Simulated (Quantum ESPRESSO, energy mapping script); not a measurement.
# MnO (Manganosite): energy mapping under PBE+U (2 eV), QE, GBRV, part 2 of 2

How strongly do the moments of MnO (Manganosite) couple under PBE+U (2 eV), QE, GBRV? The plan is to run several orders and fit a Heisenberg model.

PBE with U = 2 eV on Mn d, ortho-atomic projectors; plane waves, U on orthogonalised atomic orbitals unless named otherwise, collinear spin, no spin–orbit coupling.

So far. Step 5 (Run 4 (compensated +−; cell B, 4 atoms)): The run ends antiferromagnetic, 114.95 meV a magnetic atom below the parallel order of its cell. Step 6 (Run 5 (parallel; cell C, 6 atoms)): The run ends ferromagnetic. For each magnetic atom its energy differs from the parallel run of the first cell by 0.00 meV, an error that one common reference would have brought in.

### Step 7. Uncompensated ++− start in cell C (6 atoms)

Level of this step: PBE with U = 2 eV on Mn d, ortho-atomic projectors, GBRV potentials (Quantum ESPRESSO).

This order reverses 4 of the 12 neighbours at 3.14 Å, 4 of the 6 neighbours at 4.45 Å and 12 of the 24 neighbours at 5.45 Å, counted for an average magnetic atom.

pw.in

```
&control
  calculation = 'scf'
  prefix = 'pw'
  outdir = './tmp/'
  pseudo_dir = './pseudo/'
  verbosity = 'low'
/
&system
  ibrav = 0
  nat = 6
  ntyp = 3
  ecutwfc = 45
  ecutrho = 360
  nbnd = 49
  occupations = 'smearing'
  smearing = 'fd'
  degauss = 0.00367493
  nspin = 2
  starting_magnetization(1) = 0.3000
  starting_magnetization(2) = -0.3000
/
&electrons
  conv_thr = 1.5e-08
  electron_maxstep = 120
  mixing_beta = 0.3
  mixing_mode = 'plain'
/
ATOMIC_SPECIES
  Mn1 54.9380 Mn.upf
  Mn2 54.9380 Mn.upf
  O 15.9990 O.upf
CELL_PARAMETERS angstrom
  0.00000000 2.22300000 2.22300000
  -2.22300000 0.00000000 -2.22300000
  -4.44600000 -4.44600000 4.44600000
ATOMIC_POSITIONS crystal
  Mn1 0.00000000 0.00000000 0.00000000
  Mn1 0.33333333 0.66666667 0.66666667
  Mn2 0.66666667 0.33333333 0.33333333
  O 0.66666667 0.33333333 0.83333333
  O 0.00000000 0.00000000 0.50000000
  O 0.33333333 0.66666667 0.16666667
K_POINTS automatic
  11 11 4 0 0 0
HUBBARD {ortho-atomic}
U Mn1-3d 2
U Mn2-3d 2
```

Launch:

```bash
> OMP_NUM_THREADS=1 mpirun -n 8 pw.x -nk 8 -in pw.in > pw.out
```

Output:

```text
[banner, memory and clock lines left out]
Program PWSCF v.7.5 starts
[...]
unit-cell volume          =     444.8015 (a.u.)^3
     number of atoms/cell      =            6
[...]
number of electrons       =        63.00
     number of Kohn-Sham states=           49
     kinetic-energy cutoff     =      45.0000  Ry
     charge density cutoff     =     360.0000  Ry
[...]
The total energy is F=E-TS. E is the sum of the following terms:
     one-electron contribution =    -328.39232037 Ry
     hartree contribution      =     197.59974714 Ry
     xc contribution           =    -102.51640080 Ry
     ewald contribution        =    -497.32692747 Ry
     Hubbard energy            =       0.07478764 Ry
     total magnetization       =     5.00 Bohr mag/cell
     absolute magnetization    =    14.29 Bohr mag/cell
     convergence has been achieved in  12 iterations
[key lines of the parts left out:]
!    total energy              =    -730.56111463 Ry
the Fermi energy is    12.9860 ev
```

The job ended after 37 s (8 MPI ranks of Arm Neoverse V2, shared host; peak memory 1.1 GiB).

The run ends ferrimagnetic, 80.35 meV a magnetic atom below the parallel order of its cell.

### Step 8. Order 7: parallel, cell D of 6 atoms

The parallel order again, as the reference for this cell.

This run holds the same structure in another cell (b 3.144 → 4.446 Å, c 7.701 → 5.445 Å, α 90.0 → 114.1°, β 90.0 → 106.8°, γ 120.0 → 90.0°).

pw.in

```
&control
  calculation = 'scf'
  prefix = 'pw'
  outdir = './tmp/'
  pseudo_dir = './pseudo/'
  verbosity = 'low'
/
&system
  ibrav = 0
  nat = 6
  ntyp = 2
  ecutwfc = 45
  ecutrho = 360
  nbnd = 54
  occupations = 'smearing'
  smearing = 'fd'
  degauss = 0.00367493
  nspin = 2
  starting_magnetization(1) = 0.3000
/
&electrons
  conv_thr = 1.5e-08
  electron_maxstep = 120
  mixing_beta = 0.3
  mixing_mode = 'plain'
/
ATOMIC_SPECIES
  Mn 54.9380 Mn.upf
  O 15.9990 O.upf
CELL_PARAMETERS angstrom
  0.00000000 -2.22300000 -2.22300000
  -4.44600000 0.00000000 0.00000000
  2.22300000 4.44600000 -2.22300000
ATOMIC_POSITIONS crystal
  Mn 0.66666667 0.66666667 0.33333333
  Mn 0.33333333 0.33333333 0.66666667
  Mn 0.00000000 0.00000000 0.00000000
  O 0.66666667 0.16666667 0.33333333
  O 0.33333333 0.83333333 0.66666667
  O 0.00000000 0.50000000 0.00000000
K_POINTS automatic
  10 10 10 0 0 0
HUBBARD {ortho-atomic}
U Mn-3d 2
```

Output:

```text
[banner, memory and clock lines left out]
Program PWSCF v.7.5 starts
[...]
unit-cell volume          =     444.8015 (a.u.)^3
     number of atoms/cell      =            6
[...]
number of electrons       =        63.00
     number of Kohn-Sham states=           54
     kinetic-energy cutoff     =      45.0000  Ry
     charge density cutoff     =     360.0000  Ry
[...]
The total energy is F=E-TS. E is the sum of the following terms:
     one-electron contribution =    -328.39582898 Ry
     hartree contribution      =     197.67877021 Ry
     xc contribution           =    -102.56640065 Ry
     ewald contribution        =    -497.32692747 Ry
     Hubbard energy            =       0.06705734 Ry
     total magnetization       =    15.00 Bohr mag/cell
     absolute magnetization    =    15.00 Bohr mag/cell
     convergence has been achieved in  12 iterations
[key lines of the parts left out:]
!    total energy              =    -730.54343503 Ry
the Fermi energy is    13.1935 ev
```

It took 91 s on 8 MPI ranks; peak memory 1.6 GiB; 12 min of CPU time.

The run ends ferromagnetic. For each magnetic atom its energy differs from the parallel run of the first cell by 0.07 meV, an error that one common reference would have brought in.

### Step 9. Uncompensated ++− start in cell D (6 atoms)

This order reverses 6.67 of the 12 neighbours at 3.14 Å, 2.67 of the 6 neighbours at 4.45 Å and 8 of the 24 neighbours at 5.45 Å, counted for an average magnetic atom.

Edit pw.in of step 8 so:

```diff
@@ -10,6 +10,6 @@
   nat = 6
-  ntyp = 2
+  ntyp = 3
   ecutwfc = 45
   ecutrho = 360
-  nbnd = 54
+  nbnd = 49
   occupations = 'smearing'
@@ -19,2 +19,3 @@
   starting_magnetization(1) = 0.3000
+  starting_magnetization(2) = -0.3000
 /
@@ -27,3 +28,4 @@
 ATOMIC_SPECIES
-  Mn 54.9380 Mn.upf
+  Mn1 54.9380 Mn.upf
+  Mn2 54.9380 Mn.upf
   O 15.9990 O.upf
@@ -34,5 +36,5 @@
 ATOMIC_POSITIONS crystal
-  Mn 0.66666667 0.66666667 0.33333333
-  Mn 0.33333333 0.33333333 0.66666667
-  Mn 0.00000000 0.00000000 0.00000000
+  Mn1 0.66666667 0.66666667 0.33333333
+  Mn1 0.33333333 0.33333333 0.66666667
+  Mn2 0.00000000 0.00000000 0.00000000
   O 0.66666667 0.16666667 0.33333333
@@ -43,2 +45,3 @@
 HUBBARD {ortho-atomic}
-U Mn-3d 2
+U Mn1-3d 2
+U Mn2-3d 2
```

Output:

```text
[banner, memory and clock lines left out]
Program PWSCF v.7.5 starts
[...]
unit-cell volume          =     444.8015 (a.u.)^3
     number of atoms/cell      =            6
[...]
number of electrons       =        63.00
     number of Kohn-Sham states=           49
     kinetic-energy cutoff     =      45.0000  Ry
     charge density cutoff     =     360.0000  Ry
[...]
The total energy is F=E-TS. E is the sum of the following terms:
     one-electron contribution =    -328.28889325 Ry
     hartree contribution      =     197.48143041 Ry
     xc contribution           =    -102.50453673 Ry
     ewald contribution        =    -497.32692747 Ry
     Hubbard energy            =       0.07504301 Ry
     total magnetization       =     5.00 Bohr mag/cell
     absolute magnetization    =    14.25 Bohr mag/cell
     convergence has been achieved in  11 iterations
[key lines of the parts left out:]
!    total energy              =    -730.56388857 Ry
the Fermi energy is    13.1353 ev
```

It took 77 s on 8 MPI ranks; peak memory 1.6 GiB; 10 min of CPU time.

The run ends ferrimagnetic, 92.99 meV a magnetic atom below the parallel order of its cell.

### Step 10. Parallel start in cell E (6 atoms)

A new cell needs its own zero of energy.

This run holds the same structure in another cell (b 4.446 → 3.144 Å, c 5.445 → 7.030 Å, α 114.1 → 102.9°, β 106.8 → 102.9°).

pw.in

```
&control
  calculation = 'scf'
  prefix = 'pw'
  outdir = './tmp/'
  pseudo_dir = './pseudo/'
  verbosity = 'low'
/
&system
  ibrav = 0
  nat = 6
  ntyp = 2
  ecutwfc = 45
  ecutrho = 360
  nbnd = 54
  occupations = 'smearing'
  smearing = 'fd'
  degauss = 0.00367493
  nspin = 2
  starting_magnetization(1) = 0.3000
/
&electrons
  conv_thr = 1.5e-08
  electron_maxstep = 120
  mixing_beta = 0.3
  mixing_mode = 'plain'
/
ATOMIC_SPECIES
  Mn 54.9380 Mn.upf
  O 15.9990 O.upf
CELL_PARAMETERS angstrom
  0.00000000 2.22300000 2.22300000
  0.00000000 2.22300000 -2.22300000
  -6.66900000 -2.22300000 0.00000000
ATOMIC_POSITIONS crystal
  Mn 0.00000000 0.00000000 0.00000000
  Mn 0.33333333 0.33333333 0.66666667
  Mn 0.66666667 0.66666667 0.33333333
  O 0.83333333 0.83333333 0.66666667
  O 0.16666667 0.16666667 0.33333333
  O 0.50000000 0.50000000 0.00000000
K_POINTS automatic
  10 10 10 0 0 0
HUBBARD {ortho-atomic}
U Mn-3d 2
```

Output:

```text
[banner, memory and clock lines left out]
Program PWSCF v.7.5 starts
[...]
unit-cell volume          =     444.8015 (a.u.)^3
     number of atoms/cell      =            6
[...]
number of electrons       =        63.00
     number of Kohn-Sham states=           54
     kinetic-energy cutoff     =      45.0000  Ry
     charge density cutoff     =     360.0000  Ry
[...]
The total energy is F=E-TS. E is the sum of the following terms:
     one-electron contribution =    -328.39985006 Ry
     hartree contribution      =     197.68369233 Ry
     xc contribution           =    -102.56727421 Ry
     ewald contribution        =    -497.32692747 Ry
     Hubbard energy            =       0.06699358 Ry
     total magnetization       =    15.00 Bohr mag/cell
     absolute magnetization    =    15.00 Bohr mag/cell
     convergence has been achieved in  12 iterations
[key lines of the parts left out:]
!    total energy              =    -730.54344043 Ry
the Fermi energy is    13.2202 ev
```

It took 51 s on 8 MPI ranks; peak memory 1.3 GiB; 6.8 min of CPU time.

The run ends ferromagnetic. For each magnetic atom its energy differs from the parallel run of the first cell by -0.03 meV, an error that one common reference would have brought in.

### Step 11. Uncompensated ++− start in cell E (6 atoms)

This order reverses 5.33 of the 12 neighbours at 3.14 Å, 1.33 of the 6 neighbours at 4.45 Å and 16 of the 24 neighbours at 5.45 Å, counted for an average magnetic atom.

Edit pw.in of step 10 so:

```diff
@@ -10,6 +10,6 @@
   nat = 6
-  ntyp = 2
+  ntyp = 3
   ecutwfc = 45
   ecutrho = 360
-  nbnd = 54
+  nbnd = 49
   occupations = 'smearing'
@@ -19,2 +19,3 @@
   starting_magnetization(1) = 0.3000
+  starting_magnetization(2) = -0.3000
 /
@@ -27,3 +28,4 @@
 ATOMIC_SPECIES
-  Mn 54.9380 Mn.upf
+  Mn1 54.9380 Mn.upf
+  Mn2 54.9380 Mn.upf
   O 15.9990 O.upf
@@ -34,5 +36,5 @@
 ATOMIC_POSITIONS crystal
-  Mn 0.00000000 0.00000000 0.00000000
-  Mn 0.33333333 0.33333333 0.66666667
-  Mn 0.66666667 0.66666667 0.33333333
+  Mn1 0.00000000 0.00000000 0.00000000
+  Mn1 0.33333333 0.33333333 0.66666667
+  Mn2 0.66666667 0.66666667 0.33333333
   O 0.83333333 0.83333333 0.66666667
@@ -43,2 +45,3 @@
 HUBBARD {ortho-atomic}
-U Mn-3d 2
+U Mn1-3d 2
+U Mn2-3d 2
```

Output:

```text
[banner, memory and clock lines left out]
Program PWSCF v.7.5 starts
[...]
unit-cell volume          =     444.8015 (a.u.)^3
     number of atoms/cell      =            6
[...]
number of electrons       =        63.00
     number of Kohn-Sham states=           49
     kinetic-energy cutoff     =      45.0000  Ry
     charge density cutoff     =     360.0000  Ry
[...]
The total energy is F=E-TS. E is the sum of the following terms:
     one-electron contribution =    -328.28979201 Ry
     hartree contribution      =     197.50721449 Ry
     xc contribution           =    -102.52100225 Ry
     ewald contribution        =    -497.32692747 Ry
     Hubbard energy            =       0.07247789 Ry
     total magnetization       =     5.00 Bohr mag/cell
     absolute magnetization    =    14.48 Bohr mag/cell
     convergence has been achieved in  11 iterations
[key lines of the parts left out:]
!    total energy              =    -730.55804979 Ry
the Fermi energy is    13.2340 ev
```

The job ended after 54 s (8 MPI ranks; peak memory 1.2 GiB; 7.2 min of CPU time).

The run ends ferrimagnetic, 66.38 meV a magnetic atom below the parallel order of its cell.

### Step 12. The fit

Each energy difference is a sum of couplings weighted by the pairs that the order reverses. A few near shells are fitted to the differences by least squares. Energies are those extrapolated to zero occupation width, not the free energies F.

The orders side by side; each is measured from the parallel order in the same cell and on the same mesh:

```csv
order,atoms,energy (meV a magnetic atom),moments (μB),moments kept as typed,"opposed neighbours at 3.14, 4.45, 5.45 Å"
parallel in cell A,4,0.00,4.25,yes,"0, 0, 0"
compensated +− in cell A,4,-75.94,4.22,yes,"8, 0, 16"
parallel in cell B,4,0.00,4.25,yes,"0, 0, 0"
compensated +− in cell B,4,-114.95,4.18,yes,"6, 6, 12"
parallel in cell C,6,0.00,4.25,yes,"0, 0, 0"
uncompensated ++− in cell C,6,-80.35,4.18 to 4.21,yes,"4, 4, 12"
parallel in cell D,6,0.00,4.25,yes,"0, 0, 0"
uncompensated ++− in cell D,6,-92.99,4.18 to 4.22,yes,"6.67, 2.67, 8"
parallel in cell E,6,0.00,4.25,yes,"0, 0, 0"
uncompensated ++− in cell E,6,-66.38,4.20 to 4.23,yes,"5.33, 1.33, 16"
```

Fitted to E = −Σ J e·e over ordered pairs of unit vectors (J > 0 favours parallel moments):

```csv
pair,distance (Å),neighbours,J (meV)
Mn–Mn,3.14,12,-4.69
Mn–Mn,4.45,6,-4.89
Mn–Mn,5.45,24,-0.0212
Mn–Mn,6.29,12,-0.309
```

These orders cannot tell some unfitted shells from fitted ones: the value at 3.14 Å holds J(3.14) + 4 J(8.32); other unfitted shells add to the values wholly or in part.

Adding the shell at 7.03 Å gives -4.6, -4.8, -0.0072, -0.33 and -0.065 meV and a mean-field temperature of 194 K, an exact solve that tests nothing.

Limits of this fit: some orders are gapless and others have a gap.

In mean field these couplings order at 198 K, at q = (0.50, 0.50, 0.50) in fractions of the conventional cell's reciprocal vectors, and give a Curie–Weiss temperature of -694 K.

### Step 13. Ordering temperature by Monte Carlo

Mean field ignores fluctuations and overstates the ordering temperature, so the model is also sampled. The heat capacity peaks where order sets in.

Classical unit spins with these couplings on 8×8×4 copies of a cell that holds the lowest order (512 spins), heat-bath sweeps, cooled from random directions, 831 sweeps to settle and 2493 measured at each temperature, averaged over 8 runs.

```csv
T (K),order along the lowest pattern,net moment,heat capacity (k_B a spin)
23.8,0.34,0.01,1.05
40.6,0.33,0.01,1.07
66.0,0.40,0.01,1.27
82.8,0.33,0.01,1.57
99.7,0.26,0.01,1.92
125,0.14,0.02,0.97
142,0.11,0.02,0.62
159,0.09,0.02,0.46
176,0.08,0.02,0.39
201,0.07,0.02,0.30
218,0.07,0.02,0.28
```

The smoothed heat capacity peaks at 101 K. The order column follows one pattern alone; equivalent domains or another pattern share the rest.

### Step 14. Against another level

The first set of orders, under PBE+U (4 eV), QE, GBRV, took 56 min of CPU time summed over its finished orders (seed run apart), these 56 min.

```csv
quantity,this set,first set
"J at 3.14 Å, meV",-4.69,-3.61
"J at 4.45 Å, meV",-4.89,-2.79
"J at 5.45 Å, meV",-0.0212,-0.0176
"J at 6.29 Å, meV",-0.309,-0.178
"ordering temperature, mean field, K",198,113
"heat-capacity peak, Monte Carlo, K",101,43.5
```

The coupling that led in the first set goes from -3.61 to -4.69 meV.

### Step 15. What came out

```json
{
 "lowest order tried": "compensated +− in cell B",
 "largest fitted value (a combination of shells), Mn–Mn at 4.45 Å": "-4.89 meV",
 "ordering temperature, mean field": "198 K",
 "heat-capacity peak, Monte Carlo": "101 K"
}
```

In words: Of the orders tried, MnO (Manganosite) prefers the order “compensated +− in cell B” under PBE+U (2 eV), QE, GBRV, with 6 of 12 neighbours at 3.14 Å, 6 of 6 neighbours at 4.45 Å and 12 of 24 neighbours at 5.45 Å opposed, and the heat capacity of the fitted model peaks near 101 K (Monte Carlo, classical spins). The coupling at 4.45 Å is 1.8 times that of the first set, at 0.99 times the CPU time. The largest fitted coupling is the Mn–Mn pair at 4.45 Å, antiferromagnetic at -4.9 meV, across a ligand at about 180°. The orders also reverse pairs at 7.03 Å, which are not fitted, so the fitted values hold their part too. With 5 differences for 4 couplings the fit misses by 0.80 meV at most, a small part of the spread. In the fitted orders moments change by up to 1.6 % against the parallel run of the same cell, so their size stays put. The fit is in doubt: some orders are gapless and others have a gap. The couplings are then rough, the small ones most of all. Monte Carlo puts the peak at 0.51 of the mean-field temperature, since mean field leaves out fluctuations. In tests on simple cubic and body-centred models such peaks lay 5 to 6 % under the bulk value. On cooling, the order along the one computed pattern stays at or under 0.40: the model settles in an equivalent domain, a degenerate mixture or another order. The Curie–Weiss temperature is 6.9 times the peak temperature in size, a mark of frustration. The parallel order holds 5 μB a magnetic atom, spin 2.5; the common factor (S+1)/S would raise the classical 101 K to 141 K, a correction that often overshoots. The classical value and the one scaled by (S+1)/S differ by a factor of 1.4, so closeness of either to the measured temperature is partly a matter of convention.

Comparison with the measured values:

| quantity | measured | PBE+U (2 eV), QE, GBRV, Monte Carlo | PBE+U (2 eV), QE, GBRV, Monte Carlo × (S+1)/S |
| --- | --- | --- | --- |
| ordering temperature (spin model) (K) | 118 | 101 (-14.7 %) | 141 (+19.5 %) |

Measured values from arxiv:1410.6377 (2014).

Verdict: For the ordering temperature, of the levels listed nearest comes PBE+U (2 eV), QE, GBRV, Monte Carlo (-14.7 %, fair agreement) and farthest PBE+U (2 eV), QE, GBRV, Monte Carlo × (S+1)/S (+19.5 %, fair agreement). A U picked for its result is no test. No cell relaxation is part of this session.

[Logs and program files are shortened in this print: banners, set-up blocks, solver, clock and traceback lines can be left out without a mark of their own.]

[Logs are printed without paths, hosts, clocks, repeated set-up lines and the standing remarks that a program may print on its own settings, such as how far it seeks lower states.]

[Hosts, paths, dates, database ids (printed as entryN), source tags and the programs' standing remarks are cut or masked in the printed files.]

[Where a cell is said to come from a database of computed structures, the database is the Materials Project.]
